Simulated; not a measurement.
# HgSe (F-43m): a volume series of phonon spectra, part 2 of 4

Which modes of HgSe drive its thermal expansion?

DFT PBEsol, scalar-relativistic, plane waves, PAW.

So far. Step 2 (Probe on a coarse mesh): The start is under 1.5 GPa at this level and looks like a metal on this mesh. Step 4 (Relaxing to small residual forces and stress): The residual pressure is 4.8e-5 GPa, small enough for phonons.

## (5) Lattice dynamics at this volume, V/V0 1

Phonons at this volume give one point of F(V, T); meshes stay fixed along the series.

Input file input.yaml:

```yaml
crystal:
  lattice:
    - [0.0, 3.0663732081, 3.0663732081]
    - [3.0663732081, 0.0, 3.0663732081]
    - [3.0663732081, 3.0663732081, 0.0]
  atoms:
    - { symbol: Hg, position: [0.0, 0.0, 0.0] }
    - { symbol: Se, position: [0.25, 0.25, 0.25] }
kpoints:
  mp_grid: { grid: [12, 12, 12] }
hamiltonian:
  xc: pbesol
scf:
  occupations: { method: methfessel_paxton, width: 0.2 }
  lower_state_search: "off"
output:
  eigenvalues: true
phonons:
  method: dfpt
  qmesh: [4, 4, 4]
  temperatures: { t_max: 1000, t_step: 50 }
  qpath:
    path:
      - [[0.0, 0.0, 0.0], [-0.5, -0.5, 0.0], [-0.375, -0.375, 0.25]]
      - [[-0.375, 0.0, 0.375], [0.0, 0.0, 0.0], [0.0, 0.0, 0.5], [-0.5, -0.25, 0.25], [-0.5, -0.5, 0.0]]
    npoints: 10
```

Run with:

```bash
$ dft run input.yaml --threads 4 --pin off --max-ram 8192MiB --backend cpu --events-out ev --progress --plain --runs-dir out
```

Numbers of over 12 decimals in the logs are rounded to 6 here.

What it wrote:

```text
Warning: phonons: the dynamical matrix that this run interpolates holds no multipole term above the dipole-dipole one, and a site of this crystal is no centre of inversion, so its interpolated transverse optical and acoustic branches and sound speeds can stay off near Gamma, and the density of states and the thermodynamics with them. What a run solves at a wave vector of phonons.qpoints, Gamma apart, where the deck admits one, is free of this, and under fd what a larger phonons.supercell samples
[...]
Crystal: 2 atoms, lattice volume = 57.664 Å³
Basis set: ecut = 420 eV, 1139 PW (Γ), exchange–correlation on 60×60×60 points (8 copies of the dense FFT grid, shifted against one another)
Bands: 22, of which v1, the nominal top of the filled ones, is band 18 counted from 1 (17 counted from 0)
Symmetry: 24 space group operations
k-points: 72 of 1728 (time reversal used)
[...]
SCF iter   1: F=—  HF=-19092.632135 eV  |F-HF|=—  |Δ(HF+E_count)|=         —  Δρ=3.42e-3  dr2=1.08e-2  ethr=1.77e-3  ⟨swp⟩=5.1  Hψ=6595  notcnv=0
[...]
SCF iter   8: F=-19092.629985 eV  HF=-19092.629985 eV  |F-HF|=7.28e-12  |Δ(HF+E_count)|=  4.07e-10  S|Δr|=    0.00e0  Δρ=1.17e-7  dr2=6.51e-12  ethr=1.00e-12  ⟨swp⟩=6.0  Hψ=7504  notcnv=0
SCF 1 converged in 8 iterations: F = -19092.629985 eV  dr2 = 6.51e-12
[...]
SCF iter   3: F=-19092.629985 eV  HF=-19092.629985 eV  |F-HF|=3.64e-12  |Δ(HF+E_count)|=    0.00e0  S|Δr|=    0.00e0  Δρ=1.26e-7  dr2=7.78e-12  ethr=1.00e-12  ⟨swp⟩=2.2  Hψ=3999  notcnv=0
SCF 2 converged in 3 iterations: F = -19092.629985 eV  dr2 = 7.78e-12
k-points: 280 of 1728 (irreducible under 4 space group operations, time reversal used)
[...]
SCF iter   3: F=-19092.630243 eV  HF=-19092.630243 eV  |F-HF|=0.00e0  |Δ(HF+E_count)|=  1.09e-10  Δρ=1.72e-7  dr2=1.53e-11  ethr=1.00e-12  ⟨swp⟩=4.6  Hψ=18082  notcnv=0
WARN: a fill by count may have filled part of one level: at k-index 0 the highest filled band, 8.311783 eV, and the lowest empty band, 8.311783 eV, stand 1.066e-14 eV apart, within the solve's uncertainty, 1.000e-5 eV. If they are one level, whatever splits it, however little, can move the result. A smearing (`scf.occupations.method` with a `width`) well over the split that the run's distortions make, where the deck  [...]
SCF 3 converged in 3 iterations: F = -19092.630243 eV  dr2 = 1.53e-11
NSCF: frozen V_eff on 89 k-points
phonons: the run's symmetry doesn't show that the Born effective charges vanish, and it interpolates frequencies without the dipole-dipole term. In a polar insulator or semiconductor they then lack LO-TO splitting, and the branches near Gamma, sound speeds, density of states, thermodynamics and thermal conductivity can be off. Where the input admits it, phonons.dielectric: true or phonons.non_analytic_term supplies t [...]
[...]
DFPT response loops at q = (0, 0, 0) (fractional): preconditioner auto → none (partly filled bands, converged f_vac=0.192); β = 0.50; Broyden in place of MSR1
[...]
SCF converged after 8 iterations
[...]
Free energy (F): -19092.629985 eV
[...]
Internal energy: -19092.630761 eV  (E = F + TS)
E sigma→0 (E₀):  -19092.630179 eV
Entropy (-TS):   0.000776 eV (0.388 meV/atom)
Fermi energy:    8.360172 eV
[...]
--- Band table (eV; the first three rows and the last of 72) ---
  k-point 0: bands = [... 14 lower, 2.0006, 7.2544, 8.3118, 8.3118, 8.3118, 13.7725, 13.7725, 13.7725]
  k-point 1: bands = [... 14 lower, 1.9993, 6.8084, 8.2410, 8.2410, 8.6372, 13.5437, 13.8723, 13.8723]
  k-point 2: bands = [... 14 lower, 1.9982, 5.9898, 8.0558, 8.0558, 9.0675, 13.3380, 14.1144, 14.1144]
  k-point 71: bands = [... 14 lower, 2.5770, 3.1231, 5.6679, 5.9636, 11.8298, 13.3594, 14.2833, 15.6587]
--- Phonons (Γ-DFPT): 2 representative perturbations + reference (Σ response iterations 6) ---
  ASR residual: 5.571e-5 → 0.000e0 eV/Å²; symmetrization residual: 6.768e-6 eV/Å²
  ASR residual per site (eV/Å²): 5.93e-7 5.57e-5
  Γ frequencies (cm⁻¹): 0.00 0.00 0.00 124.12 124.12 124.12
--- Phonons (arbitrary-q DFPT): 8 irreducible q on the 4×4×4 mesh ---
  q = [0.0000, 0.0000, 0.0000] (star 1, of the zone-centre solve; hermiticity 4.22e-6, symmetrization 8.37e-12): -0.00 0.00 0.00 124.12 124.12 124.12
  q = [0.0000, 0.0000, 0.2500] (star 8, 2 solved perturbations on 936 of 1728 k-point pairs; hermiticity 2.25e-6, symmetrization 4.06e-12): 19.38 19.38 64.87 137.64 137.64 167.04
[...]
q = [0.0000, 0.2500, 0.2500] (star 6, 4 solved perturbations in 1608 linear systems a pass and spin channel, the states on 510 of 1728 k-point pairs; hermiticity 2.11e-6, symmetrization 5.41e-13): 24.43 24.43 67.74 149.48 149.48 164.11
[...]
sum rule: each row above includes the acoustic sum rule's correction from the zone centre's row sums; it moved no ω² by more than (0.44 cm⁻¹)²
  mesh force constants: q→R imaginary residual 1.85e-18; ASR residual 5.571e-5 → 0.000e0 eV/Å²; symmetrization residual 4.441e-15 eV/Å²
  interpolated dispersion: 62 rows × 6 modes
  density of states and harmonic sums: on the 20×20×20 q-mesh, interpolated from the force constants of a 4×4×4 supercell (no non-analytic term)
  largest difference from the sums on the solved wave vectors: F 1.42e-2 eV, S 1.82e-5 and C_V 4.01e-6 eV/K
  zero-point energy: 0.037702 eV/cell   skipped modes (ω ≤ 0): 3   left out of the sums: 6.25e-5 of the cell's modes: C_V's classical limit lies that fraction below 3 k_B per atom; for a crystal, a wire or a layer, F and S can be off by more, and a phonons.interpolated_qmesh denser along its periods is the remedy for the sampling
```

The job ended after 8.2 min (4 threads of Arm Neoverse V1, shared host; peak memory 4.3 GiB).

Numbers from this step:

```
Γ frequencies                            : 0, 0, 0, 124.1, 124.1, 124.1 cm⁻¹ (negative: imaginary)
lowest frequency on the path             : 0 cm⁻¹
zero-point energy                        : 0.03770 eV/cell
point group                              : -43m
highest frequency                        : 178 cm⁻¹
Debye temperature from the second moment : 221 K
```

No LO-TO term. The phonon branches at the labelled points (cm⁻¹):

| point | branch 1 | branch 2 | branch 3 | branch 4 | branch 5 | branch 6 |
| --- | --- | --- | --- | --- | --- | --- |
| Γ | 0 | 0 | 0 | 124 | 124 | 124 |
| halfway | 24 | 24 | 68 | 150 | 150 | 164 |
| X | 18 | 18 | 96 | 166 | 166 | 166 |
| halfway | 20 | 22 | 94 | 163 | 165 | 172 |
| U | 23 | 23 | 91 | 162 | 162 | 177 |
| jump to K | 23 | 23 | 91 | 162 | 162 | 177 |
| halfway | 18 | 35 | 69 | 141 | 152 | 168 |
| Γ | 0 | 0 | 0 | 124 | 124 | 124 |
| halfway | 19 | 19 | 65 | 138 | 138 | 167 |
| L | 21 | 21 | 86 | 147 | 147 | 176 |
| halfway | 23 | 28 | 85 | 155 | 158 | 176 |
| W | 24 | 31 | 90 | 159 | 169 | 176 |
| halfway | 21 | 26 | 93 | 161 | 168 | 173 |
| X | 18 | 18 | 96 | 166 | 166 | 166 |

The phonon branches as a text plot (rows in cm⁻¹):

```
    174 |              *********             ******************
    167 |      **********       *           *           *********
    159 |    **  *     ********* *         *          *********
    152 |      **           *** * **               ****
    145 |   ***                * *        *   ******
    137 |  **                   *****    * ***
    130 | **                      ****  ***
    122 |**                          ****
    115 |
    108 |
    100 |
     93 |         *********                              ********
     85 |        *         **                  **********
     78 |       *            ***              *
     70 |      *                *            *
     63 |                        *          *
     56 |    **                            *
     48 |                         **
     41 |   *                             *
     33 |  *                 *****  *                   ****
     26 |    *****     ********   **     *        ****** ******
     19 | * *     ******** *   **   **  *  **********  **    ****
     11 |  *                     *** *   **
      4 |**                         *****
         Γ           X  U|K            Γ         L        W     X
```

The phonon density of states has structure finer than the step of the table below, so its rows give means over 5 cm⁻¹, whole bins alone (the curve runs from 1 to 179 cm⁻¹). Peaks (cm⁻¹: height): 23.0: 0.278, 31.0: 0.127, 85.0: 0.0815, 159.0: 0.138, 175.0: 0.152.

Tetrahedra on 20 20 20, mean over bins of 2 cm⁻¹. Table of phonon density of states by wavenumber; means over each step:

wavenumber (cm⁻¹), phonon density of states (1/cm⁻¹/cell) and a bar:
```
        5      0.001 
       10      0.005 #
       15      0.012 ###
       20      0.119 ########################
       25      0.146 ##############################
       30      0.107 ######################
       35      0.013 ###
       40      0.001 
       45      0.002 
       50      0.003 #
       55      0.004 #
       60      0.005 #
       65      0.008 ##
       70      0.011 ##
       75      0.017 ####
       80      0.033 #######
       85      0.065 #############
       90      0.040 ########
       95      0.008 ##
      100      0.000 
      105      0.000 
      110      0.000 
      115      0.000 
      120      0.000 
      125      0.002 
      130      0.007 ##
      135      0.014 ###
      140      0.024 #####
      145      0.045 #########
      150      0.069 ##############
      155      0.091 ###################
      160      0.113 #######################
      165      0.059 ############
      170      0.052 ###########
      175      0.107 ######################
```

Harmonic. Thermo, by row:

| T (K) | F_vib (meV/atom) | S (J/mol-atom/K) | C_V (J/mol-atom/K) |
| --- | --- | --- | --- |
| 0 | 18.85 | 0 | 0 |
| 50 | 15.53 | 13.83 | 13.44 |
| 100 | 5.17 | 25.57 | 20.12 |
| 150 | -10.44 | 34.26 | 22.52 |
| 200 | -29.98 | 40.89 | 23.51 |
| 250 | -52.6 | 46.2 | 24.01 |
| 300 | -77.71 | 50.6 | 24.29 |
| 350 | -104.9 | 54.36 | 24.46 |
| 400 | -134 | 57.63 | 24.57 |
| 450 | -164.6 | 60.53 | 24.65 |
| 500 | -196.7 | 63.13 | 24.7 |
| 550 | -230 | 65.49 | 24.74 |
| 600 | -264.5 | 67.64 | 24.77 |
| 650 | -300.1 | 69.63 | 24.8 |
| 700 | -336.6 | 71.47 | 24.82 |
| 750 | -374.1 | 73.18 | 24.83 |
| 800 | -412.5 | 74.78 | 24.85 |
| 850 | -451.6 | 76.29 | 24.86 |
| 900 | -491.5 | 77.71 | 24.87 |
| 950 | -532.1 | 79.06 | 24.88 |
| 1000 | -573.4 | 80.33 | 24.88 |

The modes has structure finer than the step of the table below, so its rows give means over 10 cm⁻¹, whole bins alone (the curve runs from -10 to 193 cm⁻¹). Peaks (cm⁻¹: height): Hg 23.2: 0.158, 85.8: 0.0616; Se 23.2: 0.0287, 158.7: 0.106, 175.3: 0.0976.

Phonopy on the run's constants, 17x17x17 mesh, Gaussian sigma 2.0 cm⁻¹. Modes against wavenumber; means over each step; values in 1/cm⁻¹/cell:

| wavenumber (cm⁻¹) | Hg | Se |
| --- | --- | --- |
| 0 | 2.6e-4 | 9.9e-5 |
| 10 | 0.00413 | 0.00133 |
| 20 | 0.0884 | 0.0167 |
| 30 | 0.0753 | 0.0131 |
| 40 | 0.00274 | 6.1e-4 |
| 50 | 0.00226 | 5.9e-4 |
| 60 | 0.00440 | 9.5e-4 |
| 70 | 0.00992 | 0.00158 |
| 80 | 0.0345 | 0.00270 |
| 90 | 0.0380 | 0.00113 |
| 100 | 0.00133 | 8.8e-6 |
| 110 | 0 | 0 |
| 120 | 1.0e-4 | 2.8e-4 |
| 130 | 0.00192 | 0.00587 |
| 140 | 0.00531 | 0.0206 |
| 150 | 0.0111 | 0.0567 |
| 160 | 0.00991 | 0.0872 |
| 170 | 0.00700 | 0.0583 |
| 180 | 0.00342 | 0.0322 |

No LO-TO term. The modes at Γ (shares of kinetic energy by element, %):

| mode | frequency (cm⁻¹) | symmetry | Hg % | Se % |
| --- | --- | --- | --- | --- |
| 1 | 0.0 | T2 | 72 | 28 |
| 2 | 0.0 | T2 | 72 | 28 |
| 3 | 0.0 | T2 | 72 | 28 |
| 4 | 124.1 | T2 | 28 | 72 |
| 5 | 124.1 | T2 | 28 | 72 |
| 6 | 124.1 | T2 | 28 | 72 |

Displacements in mode 6 (124.1 cm⁻¹), the largest set to 1:
```
Hg1 -0.39 -0.31 -0.21
Se2  1.00  0.79  0.53
```

No mode is imaginary beyond numerical noise at the solved wavevectors.

## (6) A cell at another volume, V/V0 1.015

Symmetry fixes every atom, so a single point at the scaled cell gives the energy and pressure of this member.

The cell differs from the one that the last finished run ended in (a 4.337 → 4.358 Å, b 4.337 → 4.358 Å, c 4.337 → 4.358 Å).

input.yaml, the sections that differ from step 5:

```yaml
crystal:
  lattice:
    - [0.0, 3.0816290473, 3.0816290473]
    - [3.0816290473, 0.0, 3.0816290473]
    - [3.0816290473, 3.0816290473, 0.0]
  atoms:
    - { symbol: Hg, position: [0.0, 0.0, 0.0] }
    - { symbol: Se, position: [0.25, 0.25, 0.25] }
output:
  forces: true
  stress: true
  eigenvalues: true
# kpoints, hamiltonian, scf: as in step 5
# phonons: removed
```

What it wrote:

```text
[...]
Crystal: 2 atoms, lattice volume = 58.529 Å³
Basis set: ecut = 420 eV, 1139 PW (Γ), exchange–correlation on 60×60×60 points (8 copies of the dense FFT grid, shifted against one another)
Bands: 22, of which v1, the nominal top of the filled ones, is band 18 counted from 1 (17 counted from 0)
Symmetry: 24 space group operations
[...]
k-points: 72 of 1728 (time reversal used)
[...]
SCF iter   1: F=—  HF=-19092.630179 eV  |F-HF|=—  |Δ(HF+E_count)|=         —  Δρ=3.41e-3  dr2=1.11e-2  ethr=1.77e-3  ⟨swp⟩=5.1  Hψ=6603  notcnv=0
[...]
SCF iter   6: F=-19092.627961 eV  HF=-19092.627961 eV  |F-HF|=8.43e-8  |Δ(HF+E_count)|=   1.36e-6  S|Δr|=    0.00e0  Δρ=9.13e-6  dr2=3.40e-8  ethr=2.78e-10  ⟨swp⟩=6.5  Hψ=7000  notcnv=0
SCF 1 converged in 6 iterations: F = -19092.627961 eV  dr2 = 3.40e-8
[...]
SCF converged after 6 iterations
[...]
Free energy (F): -19092.627961 eV
[...]
Internal energy: -19092.628788 eV  (E = F + TS)
E sigma→0 (E₀):  -19092.628168 eV
Entropy (-TS):   0.000827 eV (0.413 meV/atom)
Fermi energy:    8.119875 eV
[...]
--- Stress (GPa, compression-positive) ---
       -0.740236      -0.000000      -0.000000
       -0.000000      -0.740236       0.000000
        0.000000       0.000000      -0.740236
  P = ⅓ Tr σ = -0.7402 GPa (-7.402 kbar)
--- Band table (eV; the first three rows and the last of 72) ---
  k-point 0: bands = [... 14 lower, 1.8217, 6.9976, 8.0716, 8.0716, 8.0716, 13.5498, 13.5498, 13.5498]
  k-point 1: bands = [... 14 lower, 1.8205, 6.5634, 8.0029, 8.0029, 8.3901, 13.3200, 13.6474, 13.6474]
  k-point 2: bands = [... 14 lower, 1.8194, 5.7621, 7.8234, 7.8234, 8.8178, 13.1084, 13.8845, 13.8845]
  k-point 71: bands = [... 14 lower, 2.3739, 2.9669, 5.5061, 5.7806, 11.5438, 13.1291, 14.0301, 15.4327]
```

The job ended after 2 s (4 threads; peak memory 0.42 GiB).

Numbers from this step:

```
pressure        : -0.7402 GPa
volume per atom : 29.26 Å³/atom
```

The run ends at a pressure of -0.74 GPa.

## (7) Phonons, V/V0 1.015

Phonons at this volume give one point of F(V, T); meshes stay fixed along the series.

input.yaml, the sections that differ from step 6:

```yaml
output:
  eigenvalues: true
phonons:
  method: dfpt
  qmesh: [4, 4, 4]
  temperatures: { t_max: 1000, t_step: 50 }
  qpath:
    path:
      - [[0.0, 0.0, 0.0], [-0.5, -0.5, 0.0], [-0.375, -0.375, 0.25]]
      - [[-0.375, 0.0, 0.375], [0.0, 0.0, 0.0], [0.0, 0.0, 0.5], [-0.5, -0.25, 0.25], [-0.5, -0.5, 0.0]]
    npoints: 10
# crystal, kpoints, hamiltonian, scf: as in step 6
```

What it wrote:

```text
[...]
Crystal: 2 atoms, lattice volume = 58.529 Å³
Basis set: ecut = 420 eV, 1139 PW (Γ), exchange–correlation on 60×60×60 points (8 copies of the dense FFT grid, shifted against one another)
Bands: 22, of which v1, the nominal top of the filled ones, is band 18 counted from 1 (17 counted from 0)
Symmetry: 24 space group operations
k-points: 72 of 1728 (time reversal used)
[...]
k-point 71: bands = [... 14 lower, 2.3738, 2.9668, 5.5060, 5.7805, 11.5437, 13.1288, 14.0300, 15.4323]
[...]
ASR residual: 5.316e-5 → 0.000e0 eV/Å²; symmetrization residual: 6.997e-6 eV/Å²
  ASR residual per site (eV/Å²): 5.32e-5 1.11e-6
  Γ frequencies (cm⁻¹): 0.00 0.00 0.00 119.64 119.64 119.64
--- Phonons (arbitrary-q DFPT): 8 irreducible q on the 4×4×4 mesh ---
[...]
interpolated dispersion: 62 rows × 6 modes
[...]
[key lines of the parts left out:]
SCF converged after 8 iterations
Free energy (F): -19092.627961 eV
Fermi energy:    8.119804 eV
```

Elapsed: 8.8 min, on 4 threads; peak memory 4.3 GiB; 34 min of CPU time.

No LO-TO term. Phonon branches along the path, in cm⁻¹:

| point | branch 1 | branch 2 | branch 3 | branch 4 | branch 5 | branch 6 |
| --- | --- | --- | --- | --- | --- | --- |
| Γ | 0 | 0 | 0 | 120 | 120 | 120 |
| halfway | 25 | 25 | 66 | 145 | 145 | 160 |
| X | 20 | 20 | 94 | 161 | 161 | 162 |
| halfway | 22 | 24 | 92 | 158 | 160 | 167 |
| U | 24 | 24 | 89 | 157 | 158 | 172 |
| jump to K | 24 | 24 | 89 | 157 | 158 | 172 |
| halfway | 19 | 35 | 68 | 136 | 148 | 164 |
| Γ | 0 | 0 | 0 | 120 | 120 | 120 |
| halfway | 20 | 20 | 64 | 133 | 133 | 163 |
| L | 23 | 23 | 84 | 142 | 142 | 171 |
| halfway | 24 | 29 | 84 | 150 | 154 | 172 |
| W | 25 | 32 | 88 | 155 | 164 | 171 |
| halfway | 23 | 27 | 91 | 156 | 163 | 168 |
| X | 20 | 20 | 94 | 161 | 161 | 162 |

The phonon branches as a text plot (rows in cm⁻¹):

```
    170 |              *********             ******************
    162 |      **********       *           *           *********
    155 |    **  ***   ********* *         *          *********
    148 |      **           *** * **               ****
    141 |   ***                * *        *   ******
    134 |  **                   *****    *  **
    126 | **                      ****  ****
    119 |**                          ****
    112 |
    105 |
     97 |            *                                          *
     90 |         *** *****                              *******
     83 |        *         ****                **********
     76 |       *              *              *
     69 |      *                *            *
     61 |                        *          *
     54 |    **                            *
     47 |   *                     **
     40 |                                 *
     32 |  *                 *****  *    *            ********
     25 |    *******   *********  **         *******************
     18 | * *       ****        **  **  *  **                  **
     11 | **                      ****   **
      4 |*                           ****
         Γ           X  U|K            Γ         L        W     X
```

No mode is imaginary beyond numerical noise at the solved wavevectors. The highest zone-centre mode (no LO–TO term) moved by -3.6 % for a volume change of +1.5 %.

## (8) Single point at a scaled cell, V/V0 0.985

Symmetry fixes every atom, so a single point at the scaled cell gives the energy and pressure of this member.

The cell differs from the one that the last finished run ended in (a 4.358 → 4.315 Å, b 4.358 → 4.315 Å, c 4.358 → 4.315 Å).

input.yaml, the sections that differ from step 7:

```yaml
crystal:
  lattice:
    - [0.0, 3.0509640375, 3.0509640375]
    - [3.0509640375, 0.0, 3.0509640375]
    - [3.0509640375, 3.0509640375, 0.0]
  atoms:
    - { symbol: Hg, position: [0.0, 0.0, 0.0] }
    - { symbol: Se, position: [0.25, 0.25, 0.25] }
output:
  forces: true
  stress: true
  eigenvalues: true
# kpoints, hamiltonian, scf: as in step 7
# phonons: removed
```

What it wrote:

```text
[...]
Crystal: 2 atoms, lattice volume = 56.799 Å³
Basis set: ecut = 420 eV, 1067 PW (Γ), exchange–correlation on 60×60×60 points (8 copies of the dense FFT grid, shifted against one another)
Bands: 22, of which v1, the nominal top of the filled ones, is band 18 counted from 1 (17 counted from 0)
Symmetry: 24 space group operations
[...]
k-points: 72 of 1728 (time reversal used)
[...]
--- Band table (eV; the first three rows and the last of 72) ---
  k-point 0: bands = [... 14 lower, 2.1846, 7.5198, 8.5601, 8.5601, 8.5601, 14.0020, 14.0020, 14.0020]
  k-point 1: bands = [... 14 lower, 2.1832, 7.0617, 8.4870, 8.4870, 8.8925, 13.7745, 14.1041, 14.1041]
  k-point 2: bands = [... 14 lower, 2.1819, 6.2253, 8.2960, 8.2960, 9.3252, 13.5752, 14.3513, 14.3513]
  k-point 71: bands = [... 14 lower, 2.7862, 3.2849, 5.8347, 6.1529, 12.1243, 13.5974, 14.5442, 15.8925]
[key lines of the parts left out:]
SCF converged after 6 iterations
Free energy (F): -19092.627836 eV
Fermi energy:    8.608413 eV
P = ⅓ Tr σ = 0.8101 GPa (8.101 kbar)
```

It took 2.1 s on 4 threads; peak memory 0.42 GiB; 7.5 s of CPU time.

The run ends at a pressure of 0.81 GPa.

(Part 2 of 4 ends here.)

[Logs are printed without paths, hosts, clocks, repeated set-up lines and the standing remarks that a program may print on its own settings, such as how far it seeks lower states.]

[Hosts, paths, dates, database ids (printed as entryN), source tags and the programs' standing remarks are cut or masked in the printed files.]

[A step with changed settings may run another functional than the one named; its input shows which.]

[Of the runs on displaced cells, only some may be shown.]
